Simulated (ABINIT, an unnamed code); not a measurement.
# A GW chain in ABINIT: Be2C (Fm-3m), part 3 of 3

How does a plane-wave GW calculation on Be2C (Fm-3m) run from the first input to the gap?

ABINIT 10.8.3.22 (patched build); PBE and many-body steps on it, plane waves. Known limits of the many-body steps: not at the basis limit; coarse k mesh.

So far. Step 3 (Bands along the symmetry lines): The gap is 1.174 eV, as in the run before at this level. Step 4 (Empty states on the mesh, 4×4×4 mesh, 72 bands): On this mesh the gap is 1.174 eV.

The database entry behind the starting cell differs from later determinations by our own check (0.1 to 0.3 % short, probably kX units), so it need not match the best structure at ambient conditions.

### Step 5. Screening, 4×4×4 mesh, 66 bands, screening to 217.7 eV

The RPA dielectric matrix is built and inverted for each q.

This step: RPA screening on PBE, plane waves, norm-conserving pseudopotentials.

Input file run.abi:

```
acell 3*1.0 Angstrom
rprim 
  -0.000000000000 2.165000000000 2.165000000000
  2.165000000000 0.000000000000 2.165000000000
  2.165000000000 2.165000000000 -0.000000000000
ntypat 2
znucl 4 6
natom 3
typat 1 1 2
xred 
  0.250000000000 0.250000000000 0.250000000000
  0.750000000000 0.750000000000 0.750000000000
  0.000000000000 0.000000000000 0.000000000000
pp_dirpath "pseudos"
pseudos "Be.upf, C.upf"
ecut 38
ngkpt 4 4 4
nshiftk 1
shiftk 0 0 0
kptopt 1
chksymbreak 0
istwfk *1
occopt 1
irdwfk 1
optdriver 3
nband 66
ecuteps 8
inclvkb 2
awtr 1
symchi 1
indata_prefix "in"
outdata_prefix "out"
tmpdata_prefix "tmp"
```

Command:

```
abinit run.abi > log
```

Numbers of over 12 decimals in the logs are rounded to 6 here.

The log of the run:

```text
.Version 10.8.3.22 of ABINIT. v10.8.2 released Aug 2026.

 Symmetries : space group Fm -3 m (#225); Bravais cF (face-center cubic)
[... echo of the input left out ...]
== DATASET  1 ==================================================================
-   mpi_nproc: 1, omp_nthreads: -1 (-1 if OMP is not activated)

--- !DatasetInfo
iteration_state: {dtset: 1, }
dimensions: {natom: 3, nkpt: 8, mband: 66, nsppol: 1, nspinor: 1, nspden: 1, mpw: 1540, }
cutoff_energies: {ecut:  38.0, pawecutdg:  -1.0, }
electrons: {nelect:   1.20000000E+01, charge:   0.00000000E+00, occopt:   1.00000000E+00, tsmear:   1.00000000E-02, }

 SCREENING: Calculation of the susceptibility and dielectric matrices

 Based on a program developped by R.W. Godby, V. Olevano, G. Onida, and L. Reining.
 Incorporated in ABINIT by V. Olevano, G.-M. Rignanese, and M. Torrent.
.Using double precision arithmetic ; gwpc =  8

[... cell and pseudopotentials left out ...]
--------------------------------------------------------------------------------

 ==== K-mesh for the wavefunctions ====
 Number of points in the irreducible wedge :     8
[... list of points left out ...]
 Together with 48 symmetry operations and time-reversal symmetry
 yields    64 points in the full Brillouin Zone.

 ==== Q-mesh for the screening function ====
 Number of points in the irreducible wedge :     8
[... list of points left out ...]
 Together with 48 symmetry operations and time-reversal symmetry
 yields    64 points in the full Brillouin Zone.

 setmesh: FFT mesh size selected  =    24x   24x   24
          total number of points  =        13824

 vcoul_init : cutoff-mode = AUXILIARY_FUNCTION
 q-points for optical limit:   1
     1)      0.000010    0.000020    0.000030

- screening: taking advantage of time-reversal symmetry
- Maximum band index for partially occupied states nbvw = 6
- Remaining bands to be divided among processors   nbcw = 60
- Number of bands treated by each node ~60

 Number of electrons calculated from density =   12.0000; Expected =   12.0000
 average of density, n =  0.087616
 r_s =    1.3967
 omega_plasma =   28.5526 [eV]

 calculating chi0 at frequencies [eV] :
  1    0.000000E+00    0.000000E+00
  2    0.000000E+00    2.855263E+01

--------------------------------------------------------------------------------
  q-point number  1        q = ( 0.000000, 0.000000, 0.000000) [r.l.u.]
--------------------------------------------------------------------------------
[... chi0 elements left out ...]
 For q-point:  0.000010 0.000020 0.000030
  dielectric constant =   8.2668
  dielectric constant without local fields =   9.0237

  Average fulfillment of the sum rule on Im[epsilon] for q-point    1 :     77.96  [%]
[... wings left out ...]
  q-point number  2        q = ( 0.250000, 0.000000, 0.000000) [r.l.u.]
--------------------------------------------------------------------------------
[... chi0 elements left out ...]
  Average fulfillment of the sum rule on Im[epsilon] for q-point    2 :     87.72  [%]

 [... 6 further q-points ...]
```

This step gave:

* ε∞ with local fields, on this mesh, along the program's q direction: 8.267
* the same without local fields: 9.024
* plasma frequency: 28.55 eV
* plane waves in the screening matrix: 169

Local fields lower ε∞ by 8 %. On a Γ-centred mesh this coarse the value itself is usually too large, while a short band sum pulls it down.

### Step 6. Self-energy, 4×4×4 mesh, 66 bands, screening to 217.7 eV

The self-energy is evaluated for the states that the input lists, and the levels follow from it, in one-shot runs by the linearised quasiparticle equation.

This step: G0W0 on PBE, plane waves, norm-conserving pseudopotentials.

Changes to run.abi since step 5:

```diff
@@ -24,8 +24,17 @@
 irdwfk 1
-optdriver 3
+optdriver 4
 nband 66
+gwcalctyp 0
+ecutsigx 38
+symsigma 1
+nkptgw 2
+kptgw 
+  0.0000000000 0.0000000000 0.0000000000
+  0.5000000000 0.5000000000 0.0000000000
+bdgw 
+  4 9
+  5 8
 ecuteps 8
-inclvkb 2
-awtr 1
-symchi 1
+irdscr 1
+ppmodel 1
 indata_prefix "in"
```

Command:

```
abinit run.abi > log
```

The log of the run:

```text
.Version 10.8.3.22 of ABINIT. v10.8.2 released Aug 2026.

 Symmetries : space group Fm -3 m (#225); Bravais cF (face-center cubic)
[... echo of the input left out ...]
== DATASET  1 ==================================================================
-   mpi_nproc: 1, omp_nthreads: -1 (-1 if OMP is not activated)

--- !DatasetInfo
iteration_state: {dtset: 1, }
dimensions: {natom: 3, nkpt: 8, mband: 66, nsppol: 1, nspinor: 1, nspden: 1, mpw: 1540, }
cutoff_energies: {ecut:  38.0, pawecutdg:  -1.0, }
electrons: {nelect:   1.20000000E+01, charge:   0.00000000E+00, occopt:   1.00000000E+00, tsmear:   1.00000000E-02, }

 SIGMA: Calculation of the GW corrections

 Based on a program developped by R.W. Godby, V. Olevano, G. Onida, and L. Reining.
 Incorporated in ABINIT by V. Olevano, G.-M. Rignanese, and M. Torrent.
.Using double precision arithmetic ; gwpc =  8

[... cell and pseudopotentials left out ...]
--------------------------------------------------------------------------------

 ==== K-mesh for the wavefunctions ====
 Number of points in the irreducible wedge :     8
[... list of points left out ...]
 Together with 48 symmetry operations and time-reversal symmetry
 yields    64 points in the full Brillouin Zone.

 ==== Q-mesh for screening function ====
 Number of points in the irreducible wedge :     8
[... list of points left out ...]
 Together with 48 symmetry operations and time-reversal symmetry
 yields    64 points in the full Brillouin Zone.

 vcoul_init : cutoff-mode = AUXILIARY_FUNCTION
 q-points for optical limit:   1
     1)      0.000010    0.000020    0.000030
 setmesh: FFT mesh size selected  =    36x   36x   36
          total number of points  =        46656

 Number of electrons calculated from density =   12.0000; Expected =   12.0000
 average of density, n =  0.087616
 r_s =    1.3967
 omega_plasma =   28.5526 [eV]

 === KS Band Gaps ===
  >>>> For spin  1
   Minimum direct gap =   4.1717 [eV], located at k-point      :   0.0000  0.0000  0.0000
   Fundamental gap    =   1.1744 [eV], Top of valence bands at :   0.0000  0.0000  0.0000
                                       Bottom of conduction at :   0.5000  0.5000  0.0000
 SIGMA fundamental parameters:
 PLASMON POLE MODEL  1
 number of plane-waves for SigmaX                 1471
 number of plane-waves for SigmaC and W            169
 number of plane-waves for wavefunctions          1471
 number of bands                                    66
 number of independent spin polarizations            1
 number of spinorial components                      1
 number of k-points in IBZ                           8
 number of q-points in IBZ                           8
 number of symmetry operations                      48
 number of k-points in BZ                           64
 number of q-points in BZ                           64
 number of frequencies for dSigma/dE                 9
 frequency step for dSigma/dE [eV]                0.25
 number of omega for Sigma on real axis              0
 max omega for Sigma on real axis  [eV]           0.00
 zcut for avoiding poles [eV]                     0.10

 EPSILON^-1 parameters (SCR file):
 dimension of the eps^-1 matrix on file            169
 dimension of the eps^-1 matrix used               169
 number of plane-waves for wavefunctions          1471
 number of bands                                    66
 number of q-points in IBZ                           8
 number of frequencies                               2
 number of real frequencies                          1
 number of imag frequencies                          1

 matrix elements of self-energy operator (all in [eV])

 Perturbative Calculation

--- !SelfEnergy_ee
iteration_state: {dtset: 1, }
kpoint     : [   0.000,    0.000,    0.000, ]
spin       : 1
KS_gap     :    4.172
QP_gap     :    5.186
Delta_QP_KS:    1.014
data: !SigmaeeData |
     Band     E0 <VxcDFT>   SigX SigC(E0)      Z dSigC/dE  Sig(E)    E-E0       E
        4   8.015 -15.028 -17.183   1.725   0.802  -0.247 -15.373  -0.345   7.670
        5   8.015 -15.028 -17.183   1.725   0.802  -0.247 -15.373  -0.345   7.670
        6   8.015 -15.028 -17.183   1.725   0.802  -0.247 -15.373  -0.345   7.670
        7  12.187 -11.931  -6.659  -4.461   0.825  -0.213 -11.262   0.669  12.856
        8  12.187 -11.931  -6.659  -4.461   0.825  -0.213 -11.262   0.669  12.856
        9  12.187 -11.931  -6.659  -4.461   0.825  -0.213 -11.262   0.669  12.856

--- !SelfEnergy_ee
iteration_state: {dtset: 1, }
kpoint     : [   0.500,    0.500,    0.000, ]
spin       : 1
KS_gap     :    5.895
QP_gap     :    6.845
Delta_QP_KS:    0.950
data: !SigmaeeData |
     Band     E0 <VxcDFT>   SigX SigC(E0)      Z dSigC/dE  Sig(E)    E-E0       E
        5   3.294 -13.356 -17.222   2.984   0.789  -0.268 -14.052  -0.696   2.598
        6   3.294 -13.356 -17.222   2.984   0.789  -0.268 -14.052  -0.696   2.598
        7   9.189 -11.110  -6.719  -4.083   0.826  -0.211 -10.856   0.254   9.444
        8  13.803 -12.523  -6.887  -4.900   0.819  -0.221 -11.920   0.603  14.405

== END DATASET(S) ==============================================================
================================================================================

 -outvars: echo values of variables after computation  --------
           etotal      0.0000000000E+00
            nband          66
             nkpt           8
          spgroup         225
 [... the other variables as echoed above ...]

 Calculation completed.
```

Numbers from this step:

```yaml
g0w0_gap_on_the_points_computed: 1.774 eV
starting_gap_on_the_mesh: 1.174 eV
k_of_the_valence_top: 0, 0, 0
k_of_the_conduction_bottom: 0.5, 0.5, 0
z_at_the_valence_top: 0.802
z_at_the_conduction_bottom: 0.826
least_direct_g0w0_gap_on_the_computed_points: 5.186 eV
```

The gap on the mesh goes from 1.17 eV to 1.77 eV, a correction of +0.60 eV.

Limits: finite bands, cutoff and mesh; coarse k mesh. v1 is the top filled band, c1 the lowest empty one. Levels before and after the correction, in eV, zero at the valence-band top of each column:

```
           conduction bottom  valence top
Kohn-Sham               1.17         0.00
     G0W0               1.77         0.00
```

```
                       level  energy (eV)
Kohn-Sham            Γ v3-v1        0.000
Kohn-Sham            Γ c1-c3        4.172
Kohn-Sham  (0.5 0.5 0) v2-v1       -4.721
Kohn-Sham     (0.5 0.5 0) c1        1.174
Kohn-Sham     (0.5 0.5 0) c2        5.788
     G0W0            Γ v3-v1        0.000
     G0W0            Γ c1-c3        5.186
     G0W0  (0.5 0.5 0) v2-v1       -5.072
     G0W0     (0.5 0.5 0) c1        1.774
     G0W0     (0.5 0.5 0) c2        6.735
```

### Step 8. Outcome

| Property | Result |
| --- | --- |
| PBE gap | 1.17 eV, indirect |
| G0W0 gap on the mesh | 1.77 eV |
| GW settings | 4×4×4 mesh, 66 bands, screening to 217.7 eV, Godby-Needs plasmon pole |
| known limits | not at the basis limit; coarse k mesh |

In words: G0W0 moves the gap on the mesh from 1.17 eV to 1.77 eV (+0.60 eV), with Z of 0.80 and 0.83 at the edges. Local fields lower the RPA ε∞ on this mesh from 9.02 to 8.27; a Γ-centred mesh this coarse tends to raise both, most where the direct gap is narrow, while a short band sum lowers them. Only 2 of the mesh's irreducible points were corrected, so a valley elsewhere could overtake. Bands and cutoff are finite, so the gap is not at the basis limit. The miss can reach some tenths of an eV and take either sign; the mesh is an error of its own. In the G0W0 run levels were corrected at 2 k points alone, so a gap called «on the mesh» is the least over those, and an edge elsewhere would be missed. The 4×4×4 mesh is coarse for this cell, which bears on the long-range parts of exchange and screening.

[Paths, hosts, dates, memory and timing lines, banners, echoed tables and standing remarks are left out of the program output.]

[Logs are printed without paths, hosts, clocks, repeated set-up lines and the standing remarks that a program may print on its own settings, such as how far it seeks lower states.]

[Runs of the session that timed out or met a known fault of the program may be left out.]

[Hosts, paths, dates, database ids (printed as entryN), source tags and the programs' standing remarks are cut or masked in the printed files.]

[G0W0 gaps are taken among the corrected bands and points alone; a level outside them can change the order at an edge.]

[Where the unnamed code stands beside ABINIT at settings called matched, ABINIT's density can come from a denser mesh and the files from another edition; pairs whose starting gaps differed by over 0.03 eV were left out, so agreement reads better than it is.]
